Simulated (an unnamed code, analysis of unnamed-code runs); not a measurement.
### AlN (P6_3mc):Al_N (−1), core-level shifts

The cell holds 72 atoms: 37 Al and 35 N. Cell: a = 9.389 Å, b = 9.389 Å, c = 10.035 Å, α = 90.0°, β = 90.0°, γ = 120.0°. It derives from AlN (space group P6_3mc). Nearest the centre at fractional (0.556, 0.444, 0.440): Al35 at 0.18 Å, Al58 at 2.18 Å, Al34 at 2.19 Å, Al26 at 2.20 Å, Al33 at 2.48 Å, Al37 at 2.88 Å, N59 at 3.15 Å, N11 at 3.15 Å.

* method: plane-wave PAW DFT, PBE; single point of a charged defect supercell with a full core hole on one atom; PAW set soft_1 (and 1 further level or step)
* program: the unnamed code and analysis of the unnamed code runs 0.2.0
* settings of one run: cutoff 420 eV, 1×1×1 k-mesh, smearing width 0.01 eV, host energy dense -462.13 eV/atom, host miss at planned k 0.0460777 eV/atom, planned k 1x1x1 Gamma-centred, hole atom 58, distance 3.149 Å, PAW set soft 1, cell from the host's, relaxed in a run of its own
* cost: 7 runs, 77 s in all on 4 threads of Arm Neoverse V1, shared host (the runs of this entry)
* notes: The run is spin-polarised, with a total moment of 1.00 μB a cell (absolute 1.48). One k-point samples the zone, so gaps and level spacings can miss the band edges. What this leaves open: sampling at the zone centre alone can move energies of charged and open-shell states by tenths of an eV or more in cells of this size; PBE makes the gap too small and tends to spread out bound carriers.
* shift of Al 2p on Al35, 0.2 Å from the centre: -3.69 eV
* shift of Al 2p on Al58, 2.2 Å from the centre: -1.12 eV
* shift of Al 2p on Al33, 2.5 Å from the centre: -0.80 eV
* shift of N 1s on N59, 3.1 Å from the centre: -0.31 eV

The largest shift is -3.69 eV, on Al35: a lower binding energy, as for an atom that has gained charge or whose hole is screened by the defect's electrons. Total-energy differences hold the final-state screening. The far atom is only some ångströms off, so it stands for the bulk roughly; holes see their images.

[Hosts, paths, dates, database ids (printed as entryN), source tags and the programs' standing remarks are cut or masked in the printed files.]
